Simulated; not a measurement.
# Formation energy and levels of the vacancy V_Sr in SrAl2S4 (Cccm)

Charge states of V_Sr in SrAl2S4 (Cccm), set against the band edges. Model: a cell of 56 host atoms with 1 Sr taken out.

Main program and level: unnamed code; place-levels on PBEsol runs: charge-transition levels and formation energies with image-charge correction and potential alignment at the atomic sites.

### Step 1. The starting structure

The cell holds 55 atoms: 7 Sr, 16 Al and 32 S. Cell: a = 14.695 Å, b = 11.978 Å, c = 11.937 Å, α = 75.8°, β = 52.2°, γ = 52.0°. It derives from SrAl2S4 (space group Cccm). Nearest the centre at fractional (0.875, 0.375, 0.125): S30 at 3.07 Å, S26 at 3.07 Å, S34 at 3.07 Å, S37 at 3.07 Å, S46 at 3.11 Å, S42 at 3.11 Å, S43 at 3.11 Å, S44 at 3.11 Å.

Screening for the image-charge correction: ε∞ = (5.15, 4.65, 4.64), ε0 = (9.32, 8.46, 7.92), from a response run on this crystal (DFPT, PBEsol) at that run's own cell.

The cell's shortest repeat is 11.8 Å.

### Step 2. The runs of each charge state

Levels follow from differences of total energies between charge states, each relaxed by itself.

Each atom starts 0.05 Å or so off its site in a random direction: a symmetric start keeps its symmetry, and would miss off-centre moves and Jahn–Teller distortions. Forces are taken at one point at (¼, ¼, ¼). The cell holds 2 electrons more than the neutral one, with a uniform background that keeps it neutral on the whole.

The sampling was tested on the host first: at the k-points planned (1x1x1 shifted 0.25 0.25 0.25) its energy lies 0.001 eV an atom from the dense-mesh value, under the bound of 0.02 eV set for this test; that bounds the host's error, not the defect's.

One state's input; the others differ in charge, spin, start and seed, and in occupations where the table says so.

Contents of qm2.relax/input.yaml:

```yaml
crystal:
  lattice:
    - [0.0, 10.36681709, 10.41477452]
    - [5.91708563, 0.0, 10.41477452]
    - [5.91708563, 10.36681709, 0.0]
  atoms:
    - { symbol: Sr, position: [0.375, 0.875, 0.125] }
    - { symbol: Sr, position: [0.375, 0.875, 0.625] }
    - { symbol: Sr, position: [0.875, 0.375, 0.125] }
[... 5 atom lines left out ...]
    - { symbol: Al, position: [0.11860939, 0.88139061, 0.11981368] }
[... 1 atom line left out ...]
    - { symbol: Al, position: [0.61860939, 0.38139061, 0.11981368] }
    - { symbol: Al, position: [0.61860939, 0.38139061, 0.61981368] }
    - { symbol: Al, position: [0.38139061, 0.61860939, 0.38018632] }
[... 1 atom line left out ...]
    - { symbol: Al, position: [0.88139061, 0.11860939, 0.38018632] }
    - { symbol: Al, position: [0.88139061, 0.11860939, 0.88018632] }
[... 1 atom line left out ...]
    - { symbol: Al, position: [0.36981368, 0.13018632, 0.86860939] }
    - { symbol: Al, position: [0.86981368, 0.63018632, 0.36860939] }
    - { symbol: Al, position: [0.86981368, 0.63018632, 0.86860939] }
    - { symbol: Al, position: [0.13018632, 0.36981368, 0.13139061] }
    - { symbol: Al, position: [0.13018632, 0.36981368, 0.63139061] }
    - { symbol: Al, position: [0.63018632, 0.86981368, 0.13139061] }
[... 3 atom lines left out ...]
    - { symbol: S, position: [0.82363615, 0.17636385, 0.09106717] }
[... 3 atom lines left out ...]
    - { symbol: S, position: [0.67636385, 0.32363615, 0.40893283] }
[... 3 atom lines left out ...]
    - { symbol: S, position: [0.84106717, 0.65893283, 0.07363615] }
[... 2 atom lines left out ...]
    - { symbol: S, position: [0.15893283, 0.34106717, 0.92636385] }
[... 4 atom lines left out ...]
    - { symbol: S, position: [0.91743096, 0.41743096, 0.33256904] }
    - { symbol: S, position: [0.91743096, 0.41743096, 0.83256904] }
    - { symbol: S, position: [0.08256904, 0.08256904, 0.16743096] }
[... 1 atom line left out ...]
    - { symbol: S, position: [0.58256904, 0.58256904, 0.16743096] }
[... 8 atom lines left out ...]
    - { symbol: S, position: [0.91743096, 0.91743096, 0.83256904] }
  supercell: [1, 1, 1]
  defects: [{ vacancy: 2 }]
total_charge: -2
basis:
  ecutwfc: 420
  xc_grid: 2
hamiltonian:
  xc: pbesol
kpoints:
  mp_grid: { grid: [1, 1, 1], shift: [0.25, 0.25, 0.25] }
scf:
  occupations: { method: fixed }
  max_iter: 100
output:
  forces: true
  charged_corrections: { epsilon: [5.15, 4.65, 4.64], static_epsilon: [9.32, 8.46, 7.92] }
relax:
  f_tol: 0.02
  max_steps: 80
  random_displacement: { amplitude: 0.05, seed: 7221 }
checkpoint:
  write: "../qm2.relax.run"
  compress: false
  write_wavefunctions: true
  write_every: 100000
```

The run is started by

```bash
$ dft run input.yaml --threads 4 --pin off --max-ram 7536MiB --backend cpu --events-out ev --progress --plain --runs-dir out
```

Defect states can disperse in a cell of this size, so the energy is taken again at a 2×2×2 shifted mesh, on the relaxed structure.

The run of this state that the levels use, under PBEsol:

Contents of qm2.point/input.yaml:

```yaml
crystal:
  checkpoint: "../qm2.relax.run"
  host: checkpoint
total_charge: -2
basis:
  ecutwfc: 420
  xc_grid: 2
hamiltonian:
  xc: pbesol
kpoints:
  mp_grid: { grid: [2, 2, 2], shift: [0.5, 0.5, 0.5] }
scf:
  occupations: { method: fermi_dirac, width: 0.01 }
  max_iter: 100
output:
  forces: true
  eigenvalues: true
  charged_corrections:
    epsilon: [5.15, 4.65, 4.64]
    static_epsilon: [9.32, 8.46, 7.92]
    defect_position: [0.875, 0.375, 0.125]
  eigenstates: { localisation: true }
  populations: true
  band_densities: [{ bands: [v1, v1] }, { bands: [c1, c1] }]
  write_density: true
  write_potential: true
  volumetric_format: npy
checkpoint:
  read: "../qm2.relax.run"
  write: "../qm2.point.run"
  compress: false
  write_wavefunctions: false
  write_every: 100000
```

Relaxations under PBEsol at one point at (¼, ¼, ¼); times on 4 threads of Arm Neoverse V1, shared host:

```csv
charge,moment (μB),occupations,outcome,steps,largest displacement against the far atoms (Å),time
−2,0,fixed,converged,5,0.11,55 s
−1,1,fixed,converged,5,0.11,2.7 min
0,0,fixed,converged,7,0.13,1.7 min
0,2,fixed,converged,6,0.12,3.1 min
+1,1,fixed,converged,5,0.15,3.7 min
+1,3,fixed,converged,5,0.13,2.8 min
```

Single points under PBEsol at a 2×2×2 shifted mesh; times on 4 threads of Arm Neoverse V1, shared host:

```csv
charge,moment (μB),occupations,outcome,time
−2,0,fermi-dirac,converged,88 s
−1,1,fermi-dirac,converged,3.2 min
0,0,fermi-dirac,converged,92 s
0,2,fermi-dirac,converged,3.8 min
+1,1,fermi-dirac,converged,4.1 min
+1,3,fermi-dirac,converged,3.1 min
```

Distances (Å) from the ideal centre to the nearest atoms after relaxation with PBEsol:

```csv
charge,moment (μB),1.,2.,3.,4.,5.,6.
−2,0,S 3.10,S 3.10,S 3.11,S 3.12,S 3.17,S 3.17
−1,1,S 3.09,S 3.09,S 3.11,S 3.11,S 3.15,S 3.16
0,0,S 3.07,S 3.08,S 3.10,S 3.13,S 3.14,S 3.14
0,2,S 3.10,S 3.10,S 3.10,S 3.10,S 3.14,S 3.14
+1,1,S 3.07,S 3.08,S 3.11,S 3.11,S 3.12,S 3.12
+1,3,S 3.07,S 3.08,S 3.10,S 3.11,S 3.11,S 3.12
```

### Step 3. Placing the levels, PBEsol

A charged cell interacts with its images and the background, and its potential has another zero than the host's. place-levels removes the first by a point-charge model, screened by the static dielectric constant since the ions have relaxed around the charge, and the second by comparing potentials at atoms far from the defect.

The host is a run of the defect-free crystal in the same cutoffs, grids and k-points, so that basis and sampling errors cancel in part in the differences. Its band edges come from a run of the primitive cell that searches the zone for them. The host is run in a cell of 28 atoms on a matching mesh. Chemical potentials are energies per atom of Sr (fcc), run with the same functional and cutoff.

Contents of levels.point.yaml:

```yaml
host:
  run: host.point.run
  levels_from: { run: edges.point.run }
states: [qm2.point.run, qm1_M1.point.run, q0.point.run, q0_M2.point.run, qp1_M1.point.run, qp1_M3.point.run]
geometry_from:
  qm2.point.run: qm2.relax.run
  qm1_M1.point.run: qm1_M1.relax.run
  q0.point.run: q0.relax.run
  q0_M2.point.run: q0_M2.relax.run
  qp1_M1.point.run: qp1_M1.relax.run
  qp1_M3.point.run: qp1_M3.relax.run
  host.point.run: host.relax.run
chemical_potentials:
  Sr:
    energy: -3492.215259
    dataset: "<sha256 of the dataset>"
epsilon: [5.15, 4.65, 4.64]
static_epsilon: [9.32, 8.46, 7.92]
vertical:
  - { from: qm2.point.run, to: qm2.point_neutral.run }
  - { from: qm1_M1.point.run, to: qm1_M1.point_neutral.run }
  - { from: qp1_M1.point.run, to: qp1_M1.point_neutral.run }
  - { from: qp1_M3.point.run, to: qp1_M3.point_neutral.run }
```

The run is started by

```bash
$ dft place-levels levels.point.yaml -- --threads 4 --pin off --max-ram 7536MiB
```

Numbers of over 12 decimals in the logs are rounded to 6 here.

The log of the run:

```text
[... repeated set-up lines and file paths are left out, and long positions are rounded to six places ...]
(+1/0) 0.001 eV beneath the valence edge (-0.165 eV without the band-filling correction), in the valence band
(0/-1) 0.202 eV above the valence edge, 3.598 eV under the conduction edge
(-1/-2) 0.624 eV above the valence edge, 3.176 eV under the conduction edge
formation energy of charge +1: +8.074 eV with the Fermi level at the valence edge
formation energy of charge 0: +8.072 eV with the Fermi level at the valence edge
formation energy of charge -1: +8.274 eV with the Fermi level at the valence edge
formation energy of charge -2: +8.898 eV with the Fermi level at the valence edge
vertical -2 to 0: no energy, since no alignment is typed
  the change from vertical[0].from (qm2.point.run) to vertical[0].to (qm2.point_neutral.run): by its potential at epsilon [5.15, 4.65, 4.64] it stands at 0.882 0.383 0.136, with an rms radius of about 4.8 Å (2.7 2.7 2.8 Å across the planes of the cell's [...]
vertical -1 to 0: no energy, since no alignment is typed
  the change from vertical[1].from (qm1_M1.point.run) to vertical[1].to (qm1_M1.point_neutral.run): by its potential at epsilon [5.15, 4.65, 4.64] it stands at 0.882 0.385 0.143, with an rms radius of about 5.1 Å (3.0 2.9 3.0 Å across the planes of the cell's [...]
vertical +1 to 0: no energy, since no alignment is typed
  the change from vertical[2].from (qp1_M1.point.run) to vertical[2].to (qp1_M1.point_neutral.run): by its potential at epsilon [5.15, 4.65, 4.64] it stands at 0.867 0.374 0.137, with an rms radius of about 5.4 Å (3.1 3.1 3.1 Å across the planes of the cell's [...]
vertical +1 to 0: no energy, since no alignment is typed
  the change from vertical[3].from (qp1_M3.point.run) to vertical[3].to (qp1_M3.point_neutral.run): by its potential at epsilon [5.15, 4.65, 4.64] it stands at 0.877 0.378 0.110, with an rms radius of about 4.6 Å (2.7 2.7 2.7 Å across the planes of the cell's [...]
  edges by pbesol of host.levels_from (edges.point.run), its mesh sampled to repeats of 31.24 Å (the valence edge +0.086 eV and the conduction edge -0.172 eV from those of the host's own run), gap 3.800 eV; the host is sampled to repeats of 23.87 Å
  the defect's cells are sampled to repeats of 23.87 Å, like sampling
  charge +1: -61233.7615 eV with its correction of -0.308 eV, at epsilon [9.32, 8.46, 7.92], aligned at sites: -0.5313 eV, mean over 17 atomic sites at or beyond 5.92 Å from the host's site at [0.8751, 0.3750, 0.1250] by the defect at [0.8750, 0.3750, [...]
  states[4] (qp1_M1.point.run): levels filled in part (TS 0.011 eV): its energy is of no whole electron's
  charge 0: +0.000 eV for its dipole among its images, +0.000 omitted
  states[2] (q0.point.run): levels filled in part (TS 0.007 eV): its energy is of no whole electron's
  charge -1: -61224.8402 eV with its correction of +0.599 eV, at epsilon [9.32, 8.46, 7.92], aligned at sites: -0.3762 eV, mean over 17 atomic sites at or beyond 5.92 Å from the host's site at [0.8751, 0.3750, 0.1250] by the defect at [0.8750, 0.3750, [...]
  states[1] (qm1_M1.point.run): levels filled in part (TS 0.002 eV): its energy is of no whole electron's
  charge -2: -61219.7744 eV with its correction of +1.522 eV, at epsilon [9.32, 8.46, 7.92], aligned at sites: -0.3148 eV, mean over 17 atomic sites at or beyond 5.92 Å from the host's site at [0.8751, 0.3750, 0.1250] by the defect at [0.8750, 0.3750, [...]
  charge +1: states[5] (qp1_M3.point.run) stands 0.038 eV higher, with a moment of 3.00 μB against 1.00
  states[5] (qp1_M3.point.run): levels filled in part (TS 0.003 eV): its energy is of no whole electron's
  charge 0: states[3] (q0_M2.point.run) stands 0.016 eV higher, with a moment of 2.00 μB against 0.00
  states[3] (q0_M2.point.run): levels filled in part (TS 0.009 eV): its energy is of no whole electron's
  of states[4] (qp1_M1.point.run): it parts from the run at its places by a charge that spreads by about 3.1 Å along one vector (1.6 Å or more is wide), by its potential at epsilon [5.15, 4.65, 4.64], taken for that of held ions (one typed too small widens [...]
  of states[2] (q0.point.run): its displacements don't fall off away from the defect: farther atoms stand 0.015 Å off the host's places. [...]
  of states[1] (qm1_M1.point.run): how wide its charge is, is not read beside other atoms or cores, and a band state would take no correction. [...]
  of states[0] (qm2.point.run): it parts from the run at its places by a charge that spreads by about 2.8 Å along one vector (1.6 Å or more is wide), by its potential at epsilon [5.15, 4.65, 4.64], taken for that of held ions (one typed too small widens it), [...]
  of states[5] (qp1_M3.point.run): it parts from the run at its places by a charge that spreads by about 2.7 Å along one vector (1.6 Å or more is wide), by its potential at epsilon [5.15, 4.65, 4.64], taken for that of held ions (one typed too small widens [...]
  of states[3] (q0_M2.point.run): its displacements don't fall off away from the defect: farther atoms stand 0.011 Å off the host's places. [...]
  of vertical[0].from (qm2.point.run): its displacements don't fall off away from the defect: farther atoms stand 0.02 Å off the host's places. [...]
  vertical[0].to (qm2.point_neutral.run): levels filled in part (TS 0.007 eV): its energy is of no whole electron's
  of vertical[0].to (qm2.point_neutral.run): its displacements don't fall off away from the defect: farther atoms stand 0.02 Å off the host's places. [...]
  vertical[1].from (qm1_M1.point.run): levels filled in part (TS 0.002 eV): its energy is of no whole electron's
  of vertical[1].from (qm1_M1.point.run): its moments are held at its close (magnetization.spin_locking), by a field of 0.002 eV a Bohr magneton, and its energy and levels are of the state that this holds: a run that lets them go can end lower; [...]
  vertical[1].to (qm1_M1.point_neutral.run): levels filled in part (TS 0.006 eV): its energy is of no whole electron's
  vertical[2].from (qp1_M1.point.run): levels filled in part (TS 0.011 eV): its energy is of no whole electron's
  of vertical[2].from (qp1_M1.point.run): its displacements don't fall off away from the defect: farther atoms stand 0.017 Å off the host's places. [...]
  vertical[2].to (qp1_M1.point_neutral.run): levels filled in part (TS 0.007 eV): its energy is of no whole electron's
  of vertical[2].to (qp1_M1.point_neutral.run): its displacements don't fall off away from the defect: farther atoms stand 0.017 Å off the host's places. [...]
  vertical[3].from (qp1_M3.point.run): levels filled in part (TS 0.003 eV): its energy is of no whole electron's
  of vertical[3].from (qp1_M3.point.run): its moments are held at its close (magnetization.spin_locking), by a field of 0.019 eV a Bohr magneton, and its energy and levels are of the state that this holds: a run that lets them go can end lower; [...]
  vertical[3].to (qp1_M3.point_neutral.run): levels filled in part (TS 0.007 eV): its energy is of no whole electron's
```

Wall time 0.69 s (4 threads of Arm Neoverse V1, shared host).

Under PBEsol the gap is 3.80 eV, (+1/0) 0.00 (with band filling), (0/−1) 0.20, (−1/−2) 0.62 eV.

Levels between the charges placed, in eV above the valence top:

```csv
,gap (eV),(+1/0),(0/−1),(−1/−2)
PBEsol,3.80,0.00,0.20,0.62
```

Corrections by state:

```csv
charge,moment (μB),image terms and alignment (eV),band filling (eV),ε used,"over the lowest of its charge, as the program ranks them, band filling apart (eV)"
+1,1.0,-0.308,-0.164,"principal values (7.92, 8.46, 9.32)",0.000
0,0.0,0.000,-,-,0.000
−1,1.0,0.599,-,"principal values (7.92, 8.46, 9.32)",0.000
−2,0.0,1.522,-,"principal values (7.92, 8.46, 9.32)",0.000
+1,3.0,-0.295,-,"principal values (7.92, 8.46, 9.32)",0.038
0,2.0,0.000,-,-,0.016
```

The charged structures listed were also run neutral, and place-levels reads from each pair, by the potential or the spins, how wide the charge is by which they differ; that can be the carrier of either run.

```csv
charge,rms radius (Å),spread where it is widest against the cell (Å),wide from (Å),reading
+1,5.4,3.13,1.60,wide
−1,5.1,2.96,1.60,wide
−2,4.8,2.75,1.60,wide
```

The neutral runs of these pairs need not share the spin of the lowest neutral state, and very wide values only mean spread over the cell.

From the program's caveats on the states, each cut to its opening words:

- charge +1 (1 μB): it parts from the run at its places by a charge that spreads by about 3.1 Å along one vector (1.6 Å or more is wide), by its potential at epsilon [5.15, 4.65, [...]
- charge +1 (1 μB): a band-filling correction moves a carrier to the host's band edge, which changes its energy by -0.164 eV
- charge +1 (1 μB): its alignment with the host at atomic sites is doubtful: the mean over the far sites moves by +0.0680 eV from their farther parts to their nearer, more than [...]
- charge +1 (1 μB): its displacements don't fall off away from the defect: farther atoms stand 0.017 Å off the host's places
- charge +1 (1 μB): its moments are held at its close (magnetization.spin_locking), by a field of 0.011 eV a Bohr magneton, and its energy and levels are of the state that this [...]
- charge 0: its displacements don't fall off away from the defect: farther atoms stand 0.015 Å off the host's places
- charge −1 (1 μB): how wide its charge is, is not read beside other atoms or cores, and a band state would take no correction
- charge −1 (1 μB): its moments are held at its close (magnetization.spin_locking), by a field of 0.002 eV a Bohr magneton, and its energy and levels are of the state that this [...]
- charge −2: it parts from the run at its places by a charge that spreads by about 2.8 Å along one vector (1.6 Å or more is wide), by its potential at epsilon [5.15, 4.65, [...]
- charge −2: its displacements don't fall off away from the defect: farther atoms stand 0.02 Å off the host's places
- charge +1 (3 μB): it parts from the run at its places by a charge that spreads by about 2.7 Å along one vector (1.6 Å or more is wide), by its potential at epsilon [5.15, 4.65, [...]
- charge +1 (3 μB): its alignment with the host at atomic sites is doubtful: the mean over the far sites moves by +0.0780 eV from their farther parts to their nearer, more than [...]
- charge +1 (3 μB): the host's ions (past the first shell or, of a walk that freed a part, those that it held) aren't shown at rest: they stand up to 0.125 Å off their sites, 2.20 [...]
- charge +1 (3 μB): its moments are held at its close (magnetization.spin_locking), by a field of 0.019 eV a Bohr magneton, and its energy and levels are of the state that this [...]

Chemical potentials of the elements' reference phases, run alike. Formation energies (elemental references), with the Fermi level at the valence top and at the conduction bottom (gap 3.80 eV):

```csv
charge,at valence top (eV),at conduction bottom (eV),correction included (eV)
+1,8.07,11.87,-0.47
0,8.07,8.07,0.00
−1,8.27,4.47,0.60
−2,8.90,1.30,1.52
```

(Fermi level (eV), lowest formation energy (eV)): (0.00, 8.07), (0.35, 7.93), (0.69, 7.52), (1.04, 6.83), (1.38, 6.14), (1.73, 5.45), (2.07, 4.75), (2.42, 4.06), (2.76, 3.37), (3.11, 2.68), (3.45, 1.99), (3.80, 1.30)

(Part 1 of 2 ends here.)

[Logs are printed without paths, hosts, clocks, repeated set-up lines and the standing remarks that a program may print on its own settings, such as how far it seeks lower states.]

[Hosts, paths, dates, database ids (printed as entryN), source tags and the programs' standing remarks are cut or masked in the printed files.]

[Where a table of states has a column of steps, it counts the stored structures, which are thinned; the runs took as many ionic steps or more.]

[A defect's name tells the site on which it was built; relaxed atoms can leave that site.]

[For some hosts the program warned that the k-mesh of the response run may be too coarse for force constants and the static dielectric constant; such warnings are not shown here.]
